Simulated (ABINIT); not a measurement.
# A GW chain in ABINIT: GaP (P6_3mc), part 2 of 3

Aim: the G0W0 gap of GaP (P6_3mc) on LDA, step by step.

ABINIT 10.8.3; LDA and many-body steps on it, plane waves. Known limits of the many-body steps: not at the basis limit; no spin-orbit coupling; coarse k mesh.

So far. Step 2 (Ground state): The gap is direct, at Γ.

## (3) Bands along the symmetry lines

Level of this step: DFT, LDA, plane waves, norm-conserving pseudopotentials (ABINIT).

Levels along a band path, at the cheap level, show where the edges lie and whether the meshes to come will hold them.

Contents of run.abi:

```
acell 3*1.0 Angstrom
rprim 
  3.841718884622 -0.000000000005 0.000000000000
  -1.920859442307 3.327026148284 0.000000000000
  0.000000000000 0.000000000000 6.332932730000
ntypat 2
znucl 31 15
natom 4
typat 1 1 2 2
xred 
  0.666666666667 0.333333333333 0.500054490000
  0.333333333333 0.666666666667 0.000054490000
  0.666666666667 0.333333333333 0.873945510000
  0.333333333333 0.666666666667 0.373945510000
pp_dirpath "pseudos"
pseudos "Ga.upf, P.upf"
ecut 45
iscf -2
irdden 1
kptopt 0
nkpt 75
kpt 
  0.00000000 0.00000000 0.00000000
  0.06250000 0.00000000 0.00000000
  0.12500000 0.00000000 0.00000000
  0.18750000 0.00000000 0.00000000
  0.25000000 0.00000000 0.00000000
  0.31250000 0.00000000 0.00000000
  0.37500000 0.00000000 0.00000000
  0.43750000 0.00000000 0.00000000
  0.50000000 0.00000000 0.00000000
  0.47916667 0.04166667 0.00000000
  0.45833333 0.08333333 0.00000000
  0.43750000 0.12500000 0.00000000
  0.41666666 0.16666666 0.00000000
  0.39583333 0.20833333 0.00000000
  0.37500000 0.25000000 0.00000000
  0.35416666 0.29166666 0.00000000
  0.33333333 0.33333333 0.00000000
  0.29166666 0.29166666 0.00000000
  0.25000000 0.25000000 0.00000000
  0.20833333 0.20833333 0.00000000
  0.16666666 0.16666666 0.00000000
  0.12500000 0.12500000 0.00000000
  0.08333333 0.08333333 0.00000000
  0.04166667 0.04166667 0.00000000
  0.00000000 0.00000000 0.00000000
  0.00000000 0.00000000 0.06250000
  0.00000000 0.00000000 0.12500000
  0.00000000 0.00000000 0.18750000
  0.00000000 0.00000000 0.25000000
  0.00000000 0.00000000 0.31250000
  0.00000000 0.00000000 0.37500000
  0.00000000 0.00000000 0.43750000
  0.00000000 0.00000000 0.50000000
  0.06250000 0.00000000 0.50000000
  0.12500000 0.00000000 0.50000000
  0.18750000 0.00000000 0.50000000
  0.25000000 0.00000000 0.50000000
  0.31250000 0.00000000 0.50000000
  0.37500000 0.00000000 0.50000000
  0.43750000 0.00000000 0.50000000
  0.50000000 0.00000000 0.50000000
  0.47916667 0.04166667 0.50000000
  0.45833333 0.08333333 0.50000000
  0.43750000 0.12500000 0.50000000
  0.41666666 0.16666666 0.50000000
  0.39583333 0.20833333 0.50000000
  0.37500000 0.25000000 0.50000000
  0.35416666 0.29166666 0.50000000
  0.33333333 0.33333333 0.50000000
  0.29166666 0.29166666 0.50000000
  0.25000000 0.25000000 0.50000000
  0.20833333 0.20833333 0.50000000
  0.16666666 0.16666666 0.50000000
  0.12500000 0.12500000 0.50000000
  0.08333333 0.08333333 0.50000000
  0.04166667 0.04166667 0.50000000
  0.00000000 0.00000000 0.50000000
  0.50000000 0.00000000 0.50000000
  0.50000000 0.00000000 0.43750000
  0.50000000 0.00000000 0.37500000
  0.50000000 0.00000000 0.31250000
  0.50000000 0.00000000 0.25000000
  0.50000000 0.00000000 0.18750000
  0.50000000 0.00000000 0.12500000
  0.50000000 0.00000000 0.06250000
  0.50000000 0.00000000 0.00000000
  0.33333333 0.33333333 0.50000000
  0.33333333 0.33333333 0.43750000
  0.33333333 0.33333333 0.37500000
  0.33333333 0.33333333 0.31250000
  0.33333333 0.33333333 0.25000000
  0.33333333 0.33333333 0.18750000
  0.33333333 0.33333333 0.12500000
  0.33333333 0.33333333 0.06250000
  0.33333333 0.33333333 0.00000000
istwfk *1
nband 33
nbdbuf 2
tolwfr 1e-08
nstep 40
prtwf 0
prtvol 0
indata_prefix "in"
outdata_prefix "out"
tmpdata_prefix "tmp"
```

The run is started by

```
$ OMP_NUM_THREADS=1 mpirun -n 4 abinit run.abi > log
```

Numbers of over 12 decimals in the logs are rounded to 6 here.

The log of the run:

```text
.Version 10.8.3 of ABINIT. v10.8.2 released Aug 2026.

 Symmetries : space group P6_3 m c (#186); Bravais hP (primitive hexag.)
[... echo of the input left out ...]
== DATASET  1 ==================================================================
-   mpi_nproc: 4, omp_nthreads: 1 (-1 if OMP is not activated)

--- !DatasetInfo
iteration_state: {dtset: 1, }
dimensions: {natom: 4, nkpt: 75, mband: 33, nsppol: 1, nspinor: 1, nspden: 1, mpw: 7911, }
cutoff_energies: {ecut:  45.0, pawecutdg:  -1.0, }
electrons: {nelect:   5.20000000E+01, charge:   0.00000000E+00, occopt:   1.00000000E+00, tsmear:   1.00000000E-02, }

 Real(R)+Recip(G) space primitive vectors, cartesian coordinates (Bohr,Bohr^-1):
 R(1)=  7.2597965  0.0000000  0.0000000  G(1)=  0.1377449  0.0795271  0.0000000
 R(2)= -3.6298983  6.2871682  0.0000000  G(2)=  0.0000000  0.1590541  0.0000000
 R(3)=  0.0000000  0.0000000 11.9675084  G(3)=  0.0000000  0.0000000  0.0835596
 Unit cell volume ucvol=  5.4623972E+02 bohr^3
 Angles (23,13,12)=  9.00000000E+01  9.00000000E+01  1.20000000E+02 degrees

 getcut: wavevector=  0.0000  0.0000  0.0000  ngfft=  45  45  75
         ecut(hartree)=     45.000   => boxcut(ratio)=   2.00704

--- Pseudopotential description ------------------------------------------------
- Ga Generated using ONCVPSP code by D. R. Hamann
- 31.00000  21.00000  180309                  znucl, zion, pspdat
12 -1012 2 -1 1858                            pspcod,pspxc,lmax,lloc,mmax
     nproj     2     2     2
  pspatm : epsatm=   21.89818218
         --- l  ekb(1:nproj) -->
             0    4.942386   -1.222782
             1   -5.724586   -1.365263
             2  -10.663097   -3.851155
 pspatm: atomic psp has been read  and splines computed

- P Generated using ONCVPSP code by D. R. Hamann
- 15.00000   5.00000  180309                  znucl, zion, pspdat
12 -1012 2 -1 1298                            pspcod,pspxc,lmax,lloc,mmax
     nproj     2     2     2
  pspatm : epsatm=    7.03163270
         --- l  ekb(1:nproj) -->
[...]
pspatm: atomic psp has been read  and splines computed

--------------------------------------------------------------------------------

================================================================================
 prteigrs : about to open file out_EIG
 Non-SCF case, kpt    1 (  0.00000  0.00000  0.00000), residuals and eigenvalues=
  3.25E-09  5.51E-09  3.92E-09  5.07E-09  2.17E-09  4.45E-09  1.58E-09  3.31E-09
  6.84E-09  8.01E-09  7.22E-09  9.75E-09  3.01E-09  8.00E-09  9.32E-09  8.19E-09
  3.76E-09  3.63E-09  9.34E-09  4.97E-09  6.63E-09  3.12E-09  9.27E-09  3.77E-09
[...]
2.29E-07
 -5.0602E+00 -5.0602E+00 -3.2649E+00 -3.2649E+00 -3.2648E+00 -3.2648E+00
 -3.2648E+00 -3.2648E+00 -3.5645E-01 -3.5352E-01 -3.5338E-01 -3.5338E-01
 -3.5287E-01 -3.5287E-01 -3.5042E-01 -3.5042E-01 -3.4976E-01 -3.4976E-01
[...]
1.12E-06
[...]
Non-SCF case, kpt   74 (  0.33333  0.33333  0.06250), residuals and eigenvalues=
[...]
Non-SCF case, kpt   75 (  0.33333  0.33333  0.00000), residuals and eigenvalues=
[...]
-1.7363E-01 -1.7363E-01 -3.8493E-02 -3.8493E-02  1.5784E-02  7.3988E-02
  7.3988E-02  8.3311E-02  2.6618E-01  3.6928E-01  3.6928E-01  4.3537E-01
[...]
--- !ResultsGS
iteration_state: {dtset: 1, }
comment   : Summary of ground state results
lattice_vectors:
- [  7.2597965,  -0.0000000,   0.0000000, ]
- [ -3.6298983,   6.2871682,   0.0000000, ]
- [  0.0000000,   0.0000000,  11.9675084, ]
lattice_lengths: [   7.25980,    7.25980,   11.96751, ]
lattice_angles: [ 90.000,  90.000, 120.000, ] # degrees, (23, 13, 12)
lattice_volume:   5.4623972E+02
convergence: {deltae:  0.000E+00, res2:  0.000E+00, residm:  9.998E-09, diffor:  0.000E+00, }
etotal    :  -5.09847610E+02
entropy   :   0.00000000E+00
fermie    :   1.90282554E-01
cartesian_stress_tensor: null
pressure_GPa: null
xred      :
- [  6.6667E-01,   3.3333E-01,   5.0005E-01, Ga]
- [  3.3333E-01,   6.6667E-01,   5.4490E-05, Ga]
- [  6.6667E-01,   3.3333E-01,   8.7395E-01,  P]
- [  3.3333E-01,   6.6667E-01,   3.7395E-01,  P]
cartesian_forces: null
force_length_stats: {min: null, max: null, mean: null, }

 Integrated electronic density in atomic spheres:
 ------------------------------------------------
 Atom  Sphere_radius  Integrated_density
[...]
================================================================================

 ----iterations are completed or convergence reached----

 Mean square residual over all n,k,spin=   52.131E-10; max=  99.977E-10
 reduced coordinates (array xred) for    4 atoms
[...]
0.666666666667      0.333333333333      0.873945510000
       0.333333333333      0.666666666667      0.373945510000

 cartesian coordinates (angstrom) at end:
    1      1.920859     1.109009     3.166811
    2      2.67e-12     2.218017     0.000345082
    3      1.920859     1.109009     5.534638
    4      2.67e-12     2.218017     2.368172
 length scales=  1.889726125908  1.889726125908  1.889726125908 bohr
              =  1.000000000000  1.000000000000  1.000000000000 angstroms
 prteigrs : about to open file out_EIG
 Eigenvalues (hartree) for nkpt=  75  k points:
 kpt#   1, nband= 33, wtk=  1.00000, kpt=  0.0000  0.0000  0.0000 (reduced coord)
[...]
kpt#   2, nband= 33, wtk=  1.00000, kpt=  0.0625  0.0000  0.0000 (reduced coord)
[...]
kpt#   3, nband= 33, wtk=  1.00000, kpt=  0.1250  0.0000  0.0000 (reduced coord)
[...]
kpt#  74, nband= 33, wtk=  1.00000, kpt=  0.3333  0.3333  0.0625 (reduced coord)
[...]
0.46604
 kpt#  75, nband= 33, wtk=  1.00000, kpt=  0.3333  0.3333  0.0000 (reduced coord)
[...]
-0.35041   -0.34979   -0.17363   -0.17363   -0.03849   -0.03849    0.01578    0.07399
   0.07399    0.08331    0.26618    0.36928    0.36928    0.43537    0.44014    0.44014
   0.45378

== END DATASET(S) ==============================================================
================================================================================

 -outvars: echo values of variables after computation  --------
            nband          33
             nkpt          75
          spgroup         186
 [... the other variables as echoed above ...]

 Calculation completed.
```

The job ended after 1.9 min (4 MPI ranks of Arm Neoverse V1, shared host; peak memory 0.59 GiB).

This step gave:

| Item | Value |
| --- | --- |
| gap | 1.189 eV |
| k of the valence top | 0, 0, 0 |
| k of the conduction bottom | 0, 0, 0 |
| least direct gap | 1.189 eV |

The gap is 1.189 eV, as in the run before at this level.

Electronic bands along the path, in eV, zero at the top of the highest filled band:

| point | band 23 | band 24 | band 25 | band 26 | band 27 | band 28 | band 29 | band 30 |
| --- | --- | --- | --- | --- | --- | --- | --- | --- |
| Γ | -1.26 | -0.19 | 0.00 | 0.00 | 1.19 | 1.61 | 3.55 | 3.55 |
| halfway | -3.21 | -2.16 | -1.07 | -0.68 | 1.87 | 2.90 | 4.19 | 4.50 |
| M | -4.25 | -2.78 | -2.52 | -1.22 | 1.37 | 2.72 | 3.68 | 4.55 |
| halfway | -4.29 | -3.50 | -2.64 | -2.21 | 2.67 | 3.05 | 4.01 | 5.33 |
| K | -4.75 | -3.16 | -3.16 | -2.91 | 2.07 | 4.87 | 4.87 | 6.67 |
| halfway | -3.70 | -2.88 | -1.31 | -1.22 | 3.14 | 3.17 | 3.89 | 4.10 |
| Γ | -1.26 | -0.19 | 0.00 | 0.00 | 1.19 | 1.61 | 3.55 | 3.55 |
| halfway | -1.11 | -1.11 | -0.23 | -0.23 | 1.39 | 2.51 | 3.76 | 3.76 |
| A | -0.71 | -0.71 | -0.71 | -0.71 | 1.96 | 1.96 | 4.33 | 4.33 |
| halfway | -2.49 | -2.49 | -1.54 | -1.54 | 2.30 | 2.30 | 4.29 | 4.29 |
| L | -2.21 | -2.21 | -2.13 | -2.13 | 1.52 | 1.52 | 2.92 | 2.92 |
| halfway | -3.31 | -3.31 | -1.89 | -1.89 | 2.16 | 2.16 | 3.98 | 3.98 |
| H | -4.02 | -4.02 | -1.76 | -1.76 | 2.34 | 2.34 | 4.67 | 4.67 |
| halfway | -2.42 | -2.42 | -2.22 | -2.22 | 3.05 | 3.05 | 4.26 | 4.26 |
| A | -0.71 | -0.71 | -0.71 | -0.71 | 1.96 | 1.96 | 4.33 | 4.33 |
| jump to L | -2.21 | -2.21 | -2.13 | -2.13 | 1.52 | 1.52 | 2.92 | 2.92 |
| halfway | -3.54 | -2.60 | -2.01 | -1.53 | 1.55 | 1.63 | 3.66 | 4.28 |
| M | -4.25 | -2.78 | -2.52 | -1.22 | 1.37 | 2.72 | 3.68 | 4.55 |
| jump to H | -4.02 | -4.02 | -1.76 | -1.76 | 2.34 | 2.34 | 4.67 | 4.67 |
| halfway | -4.56 | -3.31 | -2.51 | -2.51 | 2.85 | 3.51 | 3.51 | 6.23 |
| K | -4.75 | -3.16 | -3.16 | -2.91 | 2.07 | 4.87 | 4.87 | 6.67 |

## (4) Empty states on the mesh, 3×3×2 mesh, 95 bands

The sums over transitions need many empty states on a uniform mesh; this step solves for them.

Contents of run.abi:

```
acell 3*1.0 Angstrom
rprim 
  3.841718884622 -0.000000000005 0.000000000000
  -1.920859442307 3.327026148284 0.000000000000
  0.000000000000 0.000000000000 6.332932730000
ntypat 2
znucl 31 15
natom 4
typat 1 1 2 2
xred 
  0.666666666667 0.333333333333 0.500054490000
  0.333333333333 0.666666666667 0.000054490000
  0.666666666667 0.333333333333 0.873945510000
  0.333333333333 0.666666666667 0.373945510000
pp_dirpath "pseudos"
pseudos "Ga.upf, P.upf"
ecut 45
ngkpt 3 3 2
nshiftk 1
shiftk 0 0 0
kptopt 1
chksymbreak 0
iscf -2
irdden 1
istwfk *1
nband 95
nbdbuf 8
tolwfr 1e-09
nstep 60
prtvol 0
indata_prefix "in"
outdata_prefix "out"
tmpdata_prefix "tmp"
```

The log of the run:

```text
.Version 10.8.3 of ABINIT. v10.8.2 released Aug 2026.

 Symmetries : space group P6_3 m c (#186); Bravais hP (primitive hexag.)
[... echo of the input left out ...]
== DATASET  1 ==================================================================
-   mpi_nproc: 4, omp_nthreads: 1 (-1 if OMP is not activated)

--- !DatasetInfo
iteration_state: {dtset: 1, }
dimensions: {natom: 4, nkpt: 6, mband: 95, nsppol: 1, nspinor: 1, nspden: 1, mpw: 7893, }
cutoff_energies: {ecut:  45.0, pawecutdg:  -1.0, }
electrons: {nelect:   5.20000000E+01, charge:   0.00000000E+00, occopt:   1.00000000E+00, tsmear:   1.00000000E-02, }

 Real(R)+Recip(G) space primitive vectors, cartesian coordinates (Bohr,Bohr^-1):
 R(1)=  7.2597965  0.0000000  0.0000000  G(1)=  0.1377449  0.0795271  0.0000000
 R(2)= -3.6298983  6.2871682  0.0000000  G(2)=  0.0000000  0.1590541  0.0000000
 R(3)=  0.0000000  0.0000000 11.9675084  G(3)=  0.0000000  0.0000000  0.0835596
 Unit cell volume ucvol=  5.4623972E+02 bohr^3
 Angles (23,13,12)=  9.00000000E+01  9.00000000E+01  1.20000000E+02 degrees

 getcut: wavevector=  0.0000  0.0000  0.0000  ngfft=  45  45  75
         ecut(hartree)=     45.000   => boxcut(ratio)=   2.00704

--- Pseudopotential description ------------------------------------------------
- Ga Generated using ONCVPSP code by D. R. Hamann
- 31.00000  21.00000  180309                  znucl, zion, pspdat
12 -1012 2 -1 1858                            pspcod,pspxc,lmax,lloc,mmax
     nproj     2     2     2
  pspatm : epsatm=   21.89818218
         --- l  ekb(1:nproj) -->
             0    4.942386   -1.222782
             1   -5.724586   -1.365263
             2  -10.663097   -3.851155
 pspatm: atomic psp has been read  and splines computed

- P Generated using ONCVPSP code by D. R. Hamann
- 15.00000   5.00000  180309                  znucl, zion, pspdat
12 -1012 2 -1 1298                            pspcod,pspxc,lmax,lloc,mmax
     nproj     2     2     2
  pspatm : epsatm=    7.03163270
         --- l  ekb(1:nproj) -->
[...]
pspatm: atomic psp has been read  and splines computed

--------------------------------------------------------------------------------

================================================================================
 prteigrs : about to open file out_EIG
 Non-SCF case, kpt    1 (  0.00000  0.00000  0.00000), residuals and eigenvalues=
  3.52E-10  2.93E-10  6.62E-10  7.03E-10  4.65E-10  5.30E-10  4.37E-10  6.20E-10
  4.87E-10  5.24E-10  3.58E-10  7.37E-10  3.84E-10  5.34E-10  5.51E-10  6.22E-10
  3.15E-10  5.07E-10  7.83E-10  2.54E-10  1.12E-10  1.83E-10  3.18E-10  3.42E-10
[...]
5.21E-09  7.33E-07  6.56E-08  4.13E-07  2.93E-05  6.73E-05  8.73E-05
 -5.0602E+00 -5.0602E+00 -3.2649E+00 -3.2649E+00 -3.2648E+00 -3.2648E+00
 -3.2648E+00 -3.2648E+00 -3.5645E-01 -3.5352E-01 -3.5338E-01 -3.5338E-01
 -3.5287E-01 -3.5287E-01 -3.5042E-01 -3.5042E-01 -3.4976E-01 -3.4976E-01
[...]
1.5723E+00  1.5723E+00  1.5860E+00  1.5860E+00  1.6320E+00  1.6661E+00
  1.6661E+00  1.6912E+00  1.7139E+00  1.7168E+00  1.7168E+00  1.7544E+00
  1.7577E+00  1.7577E+00  1.8017E+00  1.8020E+00  1.8193E+00
 prteigrs : prtvol=0 or 1, do not print more k-points.

--- !ResultsGS
iteration_state: {dtset: 1, }
comment   : Summary of ground state results
lattice_vectors:
- [  7.2597965,  -0.0000000,   0.0000000, ]
- [ -3.6298983,   6.2871682,   0.0000000, ]
- [  0.0000000,   0.0000000,  11.9675084, ]
lattice_lengths: [   7.25980,    7.25980,   11.96751, ]
lattice_angles: [ 90.000,  90.000, 120.000, ] # degrees, (23, 13, 12)
lattice_volume:   5.4623972E+02
convergence: {deltae:  0.000E+00, res2:  0.000E+00, residm:  9.964E-10, diffor:  0.000E+00, }
etotal    :  -5.09847610E+02
entropy   :   0.00000000E+00
fermie    :   1.90282554E-01
cartesian_stress_tensor: null
pressure_GPa: null
xred      :
- [  6.6667E-01,   3.3333E-01,   5.0005E-01, Ga]
- [  3.3333E-01,   6.6667E-01,   5.4490E-05, Ga]
- [  6.6667E-01,   3.3333E-01,   8.7395E-01,  P]
- [  3.3333E-01,   6.6667E-01,   3.7395E-01,  P]
cartesian_forces: null
force_length_stats: {min: null, max: null, mean: null, }

 Integrated electronic density in atomic spheres:
 ------------------------------------------------
 Atom  Sphere_radius  Integrated_density
[...]
================================================================================

 ----iterations are completed or convergence reached----

 Mean square residual over all n,k,spin=   45.517E-11; max=  99.640E-11
 reduced coordinates (array xred) for    4 atoms
[...]
0.666666666667      0.333333333333      0.873945510000
       0.333333333333      0.666666666667      0.373945510000

 cartesian coordinates (angstrom) at end:
    1      1.920859     1.109009     3.166811
    2      2.67e-12     2.218017     0.000345082
    3      1.920859     1.109009     5.534638
    4      2.67e-12     2.218017     2.368172
 length scales=  1.889726125908  1.889726125908  1.889726125908 bohr
              =  1.000000000000  1.000000000000  1.000000000000 angstroms
 prteigrs : about to open file out_EIG
 Eigenvalues (hartree) for nkpt=   6  k points:
 kpt#   1, nband= 95, wtk=  0.05556, kpt=  0.0000  0.0000  0.0000 (reduced coord)
[...]
1.45829    1.45829    1.51465    1.51465    1.54678    1.56341    1.57225    1.57225
   1.58603    1.58603    1.63203    1.66610    1.66610    1.69124    1.71393    1.71675
   1.71675    1.75436    1.75775    1.75775    1.80170    1.80201    1.81927
 prteigrs : prtvol=0 or 1, do not print more k-points.

== END DATASET(S) ==============================================================
================================================================================

 -outvars: echo values of variables after computation  --------
            nband          95
             nkpt           6
          spgroup         186
 [... the other variables as echoed above ...]

 Calculation completed.
```

The job ended after 46 s (4 MPI ranks; peak memory 0.37 GiB).

Numbers from this step:

- gap: 1.189 eV
- k of the valence top: 0, 0, 0
- k of the conduction bottom: 0, 0, 0
- least direct gap: 1.189 eV
- k points computed: 6
- lowest point of the top converged band, above the valence top: 39.48 eV

On this mesh the gap is 1.189 eV.

(Part 2 of 3 ends here.)

[Paths, hosts, dates, memory and timing lines, banners, echoed tables and standing remarks are left out of the program output.]

[Logs are printed without paths, hosts, clocks, repeated set-up lines and the standing remarks that a program may print on its own settings, such as how far it seeks lower states.]

[Runs of the session that timed out or met a known fault of the program may be left out.]

[Hosts, paths, dates, database ids (printed as entryN), source tags and the programs' standing remarks are cut or masked in the printed files.]

[G0W0 gaps are taken among the corrected bands and points alone; a level outside them can change the order at an edge.]

[Where the unnamed code stands beside ABINIT at settings called matched, ABINIT's density can come from a denser mesh and the files from another edition; pairs whose starting gaps differed by over 0.03 eV were left out, so agreement reads better than it is.]
